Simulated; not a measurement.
# Br_C in SiC (F-43m), charge 0, part 2 of 2

One charge state (0) of a substitutional impurity in SiC (F-43m), run in a cell of 54 host atoms with 1 C taken out and 1 Br put in.

Plane-wave PAW DFT, r2SCAN; relaxation and single points of a defect supercell.

So far: The structure; Relaxing the atoms, r2SCAN.

**3. Single point on the relaxed structure**

Level of this step: plane-wave PAW DFT, r2SCAN; single point of a neutral defect supercell on the structure relaxed with r2SCAN; PAW set soft_1.

This run also reports how far each state near the gap is spread, and the spin density at the nuclei.

q0_M1.point/input.yaml

```yaml
crystal:
  checkpoint: "../q0_M1.relax.run"
  host: checkpoint
basis:
  ecutwfc: 500
  xc_grid: 2
hamiltonian:
  xc: r2scan
  pseudopotentials: { kind: paw, paw: { folder: soft_1 } }
kpoints:
  mp_grid: { grid: [2, 2, 2], shift: [0.5, 0.5, 0.5] }
magnetization:
  spin_polarized: true
  initial_magnetization: 1
  spin_locking: { lock_magnetization: hard }
scf:
  occupations: { method: fixed }
  max_iter: 60
output:
  forces: true
  eigenvalues: true
  charged_corrections:
    epsilon: 7.06
    static_epsilon: 10.43
    defect_position: [0.416667, 0.416667, 0.416667]
  eigenstates: { localisation: true }
  populations: true
  efg: {}
  band_densities: [{ bands: [v1, v1] }, { bands: [c1, c1] }]
  write_density: true
  write_potential: true
  volumetric_format: npy
  elf: true
checkpoint:
  read: "../q0_M1.relax.run"
  write: "../q0_M1.point.run"
  compress: false
  write_wavefunctions: false
  write_every: 100000
```

Launch:

```bash
dft run input.yaml --threads 4 --pin off --max-ram 7536MiB --backend cpu --events-out ev --progress --plain --runs-dir out
```

Numbers of over 12 decimals in the logs are rounded to 6 here.

Log:

```text
[...]
crystal.checkpoint: the structure is that of <dir>, a `relax` run, at its step 13: its result, under r2scan at a charge of 0 e; 54 atoms read, 0 with a starting moment; crystal.structure_sha256 for this input is
[...]
Crystal: 54 atoms, lattice volume = 558.142 Å³
Basis set: ecut = 500 eV, 14163 PW (Γ), exchange–correlation on 144×144×144 points (8 copies of the dense FFT grid, shifted against one another)
Bands: 164, of which v1, the nominal top of the filled ones, is band 110 counted from 1 (109 counted from 0)
Symmetry: 1 space group operations
[...]
k-points: 4 of 8 (time reversal used)
[...]
Stability of the state it starts from, as read at its close in the collinear treatment: not read, because the mixer in use, unlike msr1, does not test its closes by its own steps (another_mixer); its run was given moments
Starting moments: Σ|m| = 1 μB on 54 of 54 sites; this step starts from the density that it was given
[...]
SCF iter   1: F=—  HF=-26599.583496 eV  |F-HF|=—  |Δ(HF+E_count)|=         —  Δρ=1.53e-6 (↑1.47e-6 ↓1.53e-6)  dr2=4.05e-8  dr2_τ=1.51e-10  dr2_m=1.15e-10  M=1.000 μB ∫|m|=1.289 μB  β_m=1.20  ethr=5.84e-11  ⟨swp⟩=3.5  Hψ=3068  notcnv=0
[...]
SCF iter   2: F=-26599.583496 eV  HF=-26599.583496 eV  |F-HF|=8.87e-9  |Δ(HF+E_count)|=   8.12e-9  Δρ=1.18e-6 (↑1.13e-6 ↓1.18e-6)  dr2=2.45e-8  dr2_τ=8.99e-11  dr2_m=6.93e-11  M=1.000 μB ∫|m|=1.289 μB  ethr=1.85e-11  ⟨swp⟩=8.0  Hψ=6503  notcnv=0
SCF 1 converged in 2 iterations: F = -26599.583496 eV  dr2 = 2.45e-8
[...]
this state was not tested for a lower state beside it, because the mixer in use, unlike msr1, does not test its closes by its own steps (another_mixer; see scf.mixing.algorithm and scf.lower_state_search)
SCF converged after 2 iterations
Magnetization: 1.0000 μB (110.0000 up, 109.0000 down)
Absolute magnetization: 1.2928 μB (∫|ρ↑−ρ↓|, with the PAW one-centre terms)
[...]
Per-site moments (μB) at R_I (Å): [(0.000333261, 0.774983), (0.0046991, 0.774078), (0.0020544, 0.772497), [... 51 left out ...]
Free energy (F): -26599.583496 eV
[...]
Internal energy: -26599.583496 eV  (E = F + TS)
E sigma→0 (E₀):  -26599.583496 eV
Fermi energy:    11.874125 (↑ 11.874125, ↓ 11.614124) eV
[...]
--- Forces (eV/Å), atoms counted from 1 ---
  atom   1  Si     0.00014934     0.00056560     0.00031253
  atom   2  C      0.00316021     0.00162351    -0.00431696
  [... 13 atoms left out ...]
  atom  16  C     -0.00145418     0.00174143     0.00115933
  [... 10 atoms left out ...]
  atom  27  Si     0.00150208    -0.00437140    -0.00494795
  atom  28  Br     0.00026943    -0.00564223     0.01330451
  atom  29  Si     0.00373165    -0.00021850    -0.00400727
  [... 2 atoms left out ...]
  atom  32  C     -0.00002902     0.00391988    -0.00624626
  atom  33  Si    -0.00199964    -0.00765797     0.00476526
  [... 6 atoms left out ...]
  atom  40  C     -0.00651466     0.00544255     0.00344959
  [... 3 atoms left out ...]
  atom  44  C      0.00406638    -0.00217966    -0.00370349
  atom  45  Si     0.00313029    -0.01008202     0.00384247
  atom  46  C     -0.00337282    -0.00211390    -0.00017127
  [... 8 atoms left out ...]
  max |Σ_I F_I| component: 1.43e-3 eV/Å
--- PAW observables at the nuclei: V_zz in 10²¹ V/m², potentials from the cell's mean, atoms counted from 1 ---
  [... 30 lines on atoms farther from the defect left out ...]
  atom  16  C  V_zz =    +0.607049   η = 0.0792   by run symmetry: allowed
            electrostatic potential = -418.799561 V   contact ρ = 865.651416 e/Å³   contact ρ_s (e/Å³): all electrons -0.008691, valence -0.005949
  [... 20 lines on atoms farther from the defect left out ...]
  atom  27  Si V_zz =    +4.925493   η = 0.1113   by run symmetry: allowed
[...]
atom  28  Br V_zz =   -11.094262   η = 0.6450   by run symmetry: allowed
[...]
atom  29  Si V_zz =    +5.518137   η = 0.0854   by run symmetry: allowed
[...]
atom  32  C  V_zz =    +0.580643   η = 0.2661   by run symmetry: allowed
[...]
atom  33  Si V_zz =    +9.882629   η = 0.0501   by run symmetry: allowed
[...]
atom  40  C  V_zz =    +0.610434   η = 0.0836   by run symmetry: allowed
[...]
atom  44  C  V_zz =    +0.584249   η = 0.2696   by run symmetry: allowed
[...]
atom  45  Si V_zz =    +9.885847   η = 0.0494   by run symmetry: allowed
[...]
atom  46  C  V_zz =    +0.615527   η = 0.1986   by run symmetry: allowed
[...]
--- Band table (eV; the first three rows and the last of 8) ---
[...]
[... further k-points left out ...]
--- Löwdin populations: 54 sites ---
  site symbol       q [e]    m [muB]
     0     Si      2.9545     0.0011
     1      C      4.9797     0.0065
  [... 13 atoms left out ...]
    15      C      4.9785     0.0022
  [... 10 atoms left out ...]
    26     Si      3.1364     0.2156
    27     Br      6.7114     0.0276
    28     Si      3.1236     0.1845
  [... 2 atoms left out ...]
    31      C      4.9841     0.0185
    32     Si      3.0101    -0.0232
  [... 6 atoms left out ...]
    39      C      4.9786     0.0022
  [... 3 atoms left out ...]
    43      C      4.9841     0.0185
    44     Si      3.0102    -0.0236
    45      C      4.9871     0.0139
  [... 8 atoms left out ...]
  spilling = 0.011736 (of n_electrons = 219.000000)
--- Band densities, each state counted as filled ---
  window                                       electrons  max residual (eV)  cut levels
  bands: [v1, v1]                    1.000000 + 1.000000             5.1e-5           0
  bands: [c1, c1]                    1.000000 + 1.000000             3.6e-5           0
```

It took 32 s on 4 threads of Intel Xeon Platinum 8375C at 2.90GHz (Ice Lake), shared host; peak memory 2.8 GiB; 2.1 min of CPU time.

From eigenstates.tsv, first k-point; energies on the run's zero. The participation number counts the atoms that a state is spread over, of 54; bands count from 0.

| spin | band | energy (eV) | occupation | participation | largest share on | share |
| --- | --- | --- | --- | --- | --- | --- |
| down | 103 | 8.810 | 1.00 | 38.2 | C14 | 0.04 |
| down | 104 | 8.956 | 1.00 | 39.8 | C32 | 0.04 |
| down | 105 | 8.979 | 1.00 | 39.9 | C30 | 0.05 |
| down | 106 | 9.450 | 1.00 | 37.6 | C50 | 0.04 |
| down | 107 | 9.453 | 1.00 | 38.4 | C18 | 0.04 |
| down | 108 | 11.614 | 1.00 | 31.6 | Si27 | 0.09 |
| down | 109 | 12.071 | 0.00 | 32.8 | Si29 | 0.10 |
| down | 110 | 12.222 | 0.00 | 35.5 | Si33 | 0.07 |
| down | 111 | 12.601 | 0.00 | 26.7 | Si27 | 0.12 |
| down | 112 | 13.040 | 0.00 | 43.6 | Br28 | 0.04 |
| down | 113 | 13.075 | 0.00 | 41.7 | Br28 | 0.05 |
| up | 104 | 8.939 | 1.00 | 39.9 | C32 | 0.04 |
| up | 105 | 8.955 | 1.00 | 40.5 | C30 | 0.04 |
| up | 106 | 9.431 | 1.00 | 38.3 | C52 | 0.04 |
| up | 107 | 9.432 | 1.00 | 37.6 | C48 | 0.04 |
| up | 108 | 10.982 | 1.00 | 23.1 | Si27 | 0.12 |
| up | 109 | 11.505 | 1.00 | 22.1 | Si29 | 0.13 |
| up | 110 | 12.249 | 0.00 | 36.9 | Si45 | 0.06 |
| up | 111 | 12.353 | 0.00 | 27.8 | Si33 | 0.09 |
| up | 112 | 12.982 | 0.00 | 44.5 | Si5 | 0.04 |
| up | 113 | 13.063 | 0.00 | 41.9 | Br28 | 0.05 |
| up | 114 | 13.151 | 0.00 | 46.8 | Si1 | 0.04 |

Under r2SCAN at the first k-point of a 2×2×2 shifted mesh, the highest filled state is spin down, spread over 32 of 54 atoms, and the lowest empty one, 0.46 eV above it, is spin down, spread over 33 of 54 atoms.

Valence electrons by atom (Löwdin), nearest atoms first, with the excess over far atoms of the same element, which can also hold differences between inequivalent host sites (the log counts sites from 0):

| atom | distance from the centre (Å) | electrons | excess |
| --- | --- | --- | --- |
| Br28 | 0.06 | 6.711 | - |
| Si33 | 2.27 | 3.010 | 0.050 |
| Si45 | 2.27 | 3.010 | 0.050 |
| Si29 | 2.47 | 3.124 | 0.163 |
| Si27 | 2.50 | 3.136 | 0.176 |
| C40 | 3.10 | 4.979 | 0.000 |
| C16 | 3.10 | 4.979 | 0.000 |
| C44 | 3.11 | 4.984 | 0.005 |

The largest moments in the atoms' spheres: Si27 0.04, Si29 0.04, C22 0.02, C10 0.02, C20 0.02, C8 0.02 μB.

Isotropic hyperfine couplings from the contact spin densities (Fermi contact term with core polarisation, no dipolar part), the largest:

| atom | isotope | distance from the centre (Å) | contact spin density (e/Å³) | A (MHz) |
| --- | --- | --- | --- | --- |
| Si27 | 29Si | 2.50 | 0.518 | -68.2 |
| Si29 | 29Si | 2.47 | 0.493 | -64.9 |
| Br28 | 79Br | 0.06 | 0.210 | 34.9 |
| C20 | 13C | 5.32 | 0.189 | 31.6 |
| C8 | 13C | 5.32 | 0.189 | 31.5 |
| C26 | 13C | 3.12 | 0.167 | 27.8 |
| C30 | 13C | 3.11 | 0.156 | 26.0 |
| C12 | 13C | 3.11 | 0.136 | 22.7 |
| C24 | 13C | 3.11 | 0.136 | 22.6 |
| C10 | 13C | 3.12 | 0.132 | 22.0 |

Spin density in the ac plane at fractional y = 0.417, through the centre, with atoms of C and Br within 0.45 Å of it.

Ten even steps from '_' (-0.22 × 1e-2 e/Å³) to '@' (2.80 × 1e-2 e/Å³), each cell a mean:
```
::..______..::------::..____..::..______....______..
::..____________::::::..______....______________..::
--..____::::____..::::..________________________..::
==++::__..::..__..--==..__________________________..
..##%%::____..__..++##--____________..______________
__::##**::________==**--..__....____..______________
::--::----::::..::--==......::....______________....
----::__..::----------..__..::::....____________..::
::::..____..::------::..____..::..______________..::
--::....______............____..________________..::
--::....__________........______________________....
::--::________......::::::....______________________
__--::________..::::::----::..............__________
::====......____..::....::::............--::____..::
==##@@##--::::..__..::..____....______..====..__..--
--==++++--------....::--::______________::--::....::
::..______..::==--::..::::::..__________..........::
--..__________::==--::........__________________..::
--::__..::::..__::==--........____________________::
::::..__..::..__..----..________________..__________
__::--..__....____==++..______......__..::..________
__..++**--______..**%%::__............::==--........
::::==%%##--..__..==%%==::::::::..__..::==++::....::
::::..::======--::--==--..::----..____..::--..__..::
```
Columns run along a (9.2 Å), rows up along c (9.2 Å). Atoms in or near the plane, at fractional coordinates: C at (0.08, 0.08), C at (0.08, 0.42), C at (0.08, 0.75), C at (0.42, 0.08), Br at (0.41, 0.42), C at (0.42, 0.75), C at (0.75, 0.08), C at (0.75, 0.42), C at (0.75, 0.75).

Valence density in the ac plane at fractional y = 0.417, through the centre, with atoms of C and Br within 0.45 Å of it. It is the smooth field of the valence electrons, not physical close to the nuclei.

Values in e/Å³, 13 rows by 16 columns, each cell a mean:
```
0.4 0.4 0.4 0.3 0.3 0.3 0.4 0.4 0.4 0.3 0.3 0.4 0.4 0.4 0.4 0.3
0.7 0.5 0.2 0.1 0.3 0.6 0.6 0.2 0.1 0.2 0.5 0.7 0.3 0.1 0.1 0.4
1.4 1.4 0.7 0.3 0.3 0.9 1.5 1.0 0.3 0.2 0.6 1.5 1.2 0.4 0.2 0.4
1.1 1.6 1.3 0.6 0.3 0.7 1.4 1.5 0.9 0.4 0.5 1.3 1.6 1.1 0.5 0.4
0.4 0.6 0.6 0.4 0.3 0.3 0.4 0.6 0.5 0.4 0.3 0.5 0.6 0.6 0.5 0.3
0.5 0.3 0.1 0.1 0.3 0.5 0.4 0.2 0.1 0.2 0.4 0.5 0.3 0.1 0.2 0.4
1.2 1.1 0.3 0.1 0.4 1.0 1.0 0.7 0.2 0.2 0.6 1.2 0.9 0.3 0.1 0.4
1.3 1.6 1.1 0.3 0.3 0.9 0.4 0.8 0.7 0.3 0.5 1.4 1.6 1.0 0.3 0.4
0.6 0.9 0.9 0.6 0.3 0.4 0.9 1.0 0.8 0.4 0.3 0.7 1.0 0.9 0.5 0.3
0.4 0.3 0.3 0.3 0.3 0.3 0.3 0.3 0.2 0.2 0.3 0.4 0.3 0.2 0.3 0.3
0.9 0.7 0.2 0.1 0.3 0.7 0.7 0.3 0.1 0.1 0.5 0.9 0.6 0.2 0.1 0.4
1.3 1.6 0.9 0.3 0.3 0.9 1.6 1.2 0.4 0.2 0.6 1.5 1.5 0.7 0.2 0.4
0.8 1.3 1.2 0.7 0.3 0.6 1.2 1.4 0.9 0.4 0.4 1.0 1.4 1.1 0.5 0.4
```
Columns run along a (9.2 Å), rows up along c (9.2 Å). Atoms in or near the plane, at fractional coordinates: C at (0.08, 0.08), C at (0.08, 0.42), C at (0.08, 0.75), C at (0.42, 0.08), Br at (0.41, 0.42), C at (0.42, 0.75), C at (0.75, 0.08), C at (0.75, 0.42), C at (0.75, 0.75).

Electrostatic potential energy in the ac plane at fractional y = 0.417, through the centre, with atoms of C and Br within 0.45 Å of it. With pseudopotentials it is smooth inside the atoms' cores, unlike the true potential.

Ten even steps from '0' (-49 eV) to '9' (13 eV), each cell a mean:
```
57999974468999864468999854
57899987568999986568999986
78899999888999998888999998
87899999987999999878999999
52479989852489999733699999
51038878850048999730169999
74127876773127877862158877
77668987788668865677578755
57999998889999864468999854
57999999899999986568999975
78999999888999998888999998
77899998644799999878999999
52479998400268999743699999
61038998500027999830169999
84127999840005888862148878
77667888885225887777568755
57899877898778887567899854
57899876789999998657899985
78999987889999999877899998
87899999888999999888899999
63479999853589999843699999
61038999850058999830169999
84126877872027877861048878
78667865577557865687568755
```
Columns run along a (9.2 Å; values clipped at the 3rd and 97th percentile), rows up along c (9.2 Å). Atoms in or near the plane, at fractional coordinates: C at (0.08, 0.08), C at (0.08, 0.42), C at (0.08, 0.75), C at (0.42, 0.08), Br at (0.41, 0.42), C at (0.42, 0.75), C at (0.75, 0.08), C at (0.75, 0.42), C at (0.75, 0.75).

From the caveats of place-levels on the r2SCAN run of this state at a 2×2×2 shifted mesh, each cut to its opening words:

- charge 0 (1 μB): a band-filling correction moves a carrier to the host's band edge, which changes its energy by -0.120 eV
- charge 0 (1 μB): its alignment with the host at atomic sites is doubtful: the mean over the far sites moves by -0.0693 eV from their farther parts to their nearer, more than [...]
- charge 0 (1 μB): flagged: stability check not made

**4. Summary of results**

* charge: 0
* total moment: 1.00 μB, locked in the input
* energy gained in the first finished relaxation of this state as set up: 13.14 eV, from the randomly displaced start
* largest displacement from the ideal sites: 0.61 Å
* neighbours of Br28: Si 2.30, Si 2.30, Si 2.44, Si 2.46, C 3.07, C 3.07, C 3.07, C 3.07, C 3.10, C 3.10, C 3.12, C 3.12 Å
* move of Br28 off its site: 0.06 Å
* highest filled state at the first k-point: spin down, spread over 32 of 54 atoms
* lowest empty state at the first k-point: 0.46 eV above it, spin down, spread over 33 of 54 atoms

At charge 0 the cell relaxes by 13.14 eV from its start (a figure that depends in part on that start) in its first finished relaxation; after the last one (r2SCAN) atoms stand up to 0.61 Å from the ideal sites; at the first k-point the highest filled state is spread over 32 of 54 atoms and the lowest empty one lies 0.46 eV above it. place-levels (r2SCAN) holds charge 0 at 1 μB, and puts (+1/0) at 1.98 eV (with band filling) (no change of the lowest state) and (0/−1) at 1.94 eV (with band filling) (no change of the lowest state) above the valence top, with a gap of 1.71 eV. The energy fell by 13.141 eV from the randomly displaced start; against the sites as typed, Si27 ends farthest off, by 0.61 Å, once the mean shift is taken out. Under r2SCAN at a 2×2×2 shifted mesh, the place-levels run that reads this state adds a band-filling term of -0.12 eV, which it does where it finds carriers beyond a band edge of the host. Under r2SCAN the spin or a carrier reads as spread out; as far as it is, those hyperfine couplings shrink as the cell grows and aren't those of a centre alone. What this leaves open: r2SCAN makes the gap too small and tends to spread out bound carriers.

[Logs are printed without paths, hosts, clocks, repeated set-up lines and the standing remarks that a program may print on its own settings, such as how far it seeks lower states.]

[Hosts, paths, dates, database ids (printed as entryN), source tags and the programs' standing remarks are cut or masked in the printed files.]

[A defect's name tells the site on which it was built; relaxed atoms can leave that site.]

[For some hosts the program warned that the k-mesh of the response run may be too coarse for force constants and the static dielectric constant; such warnings are not shown here.]
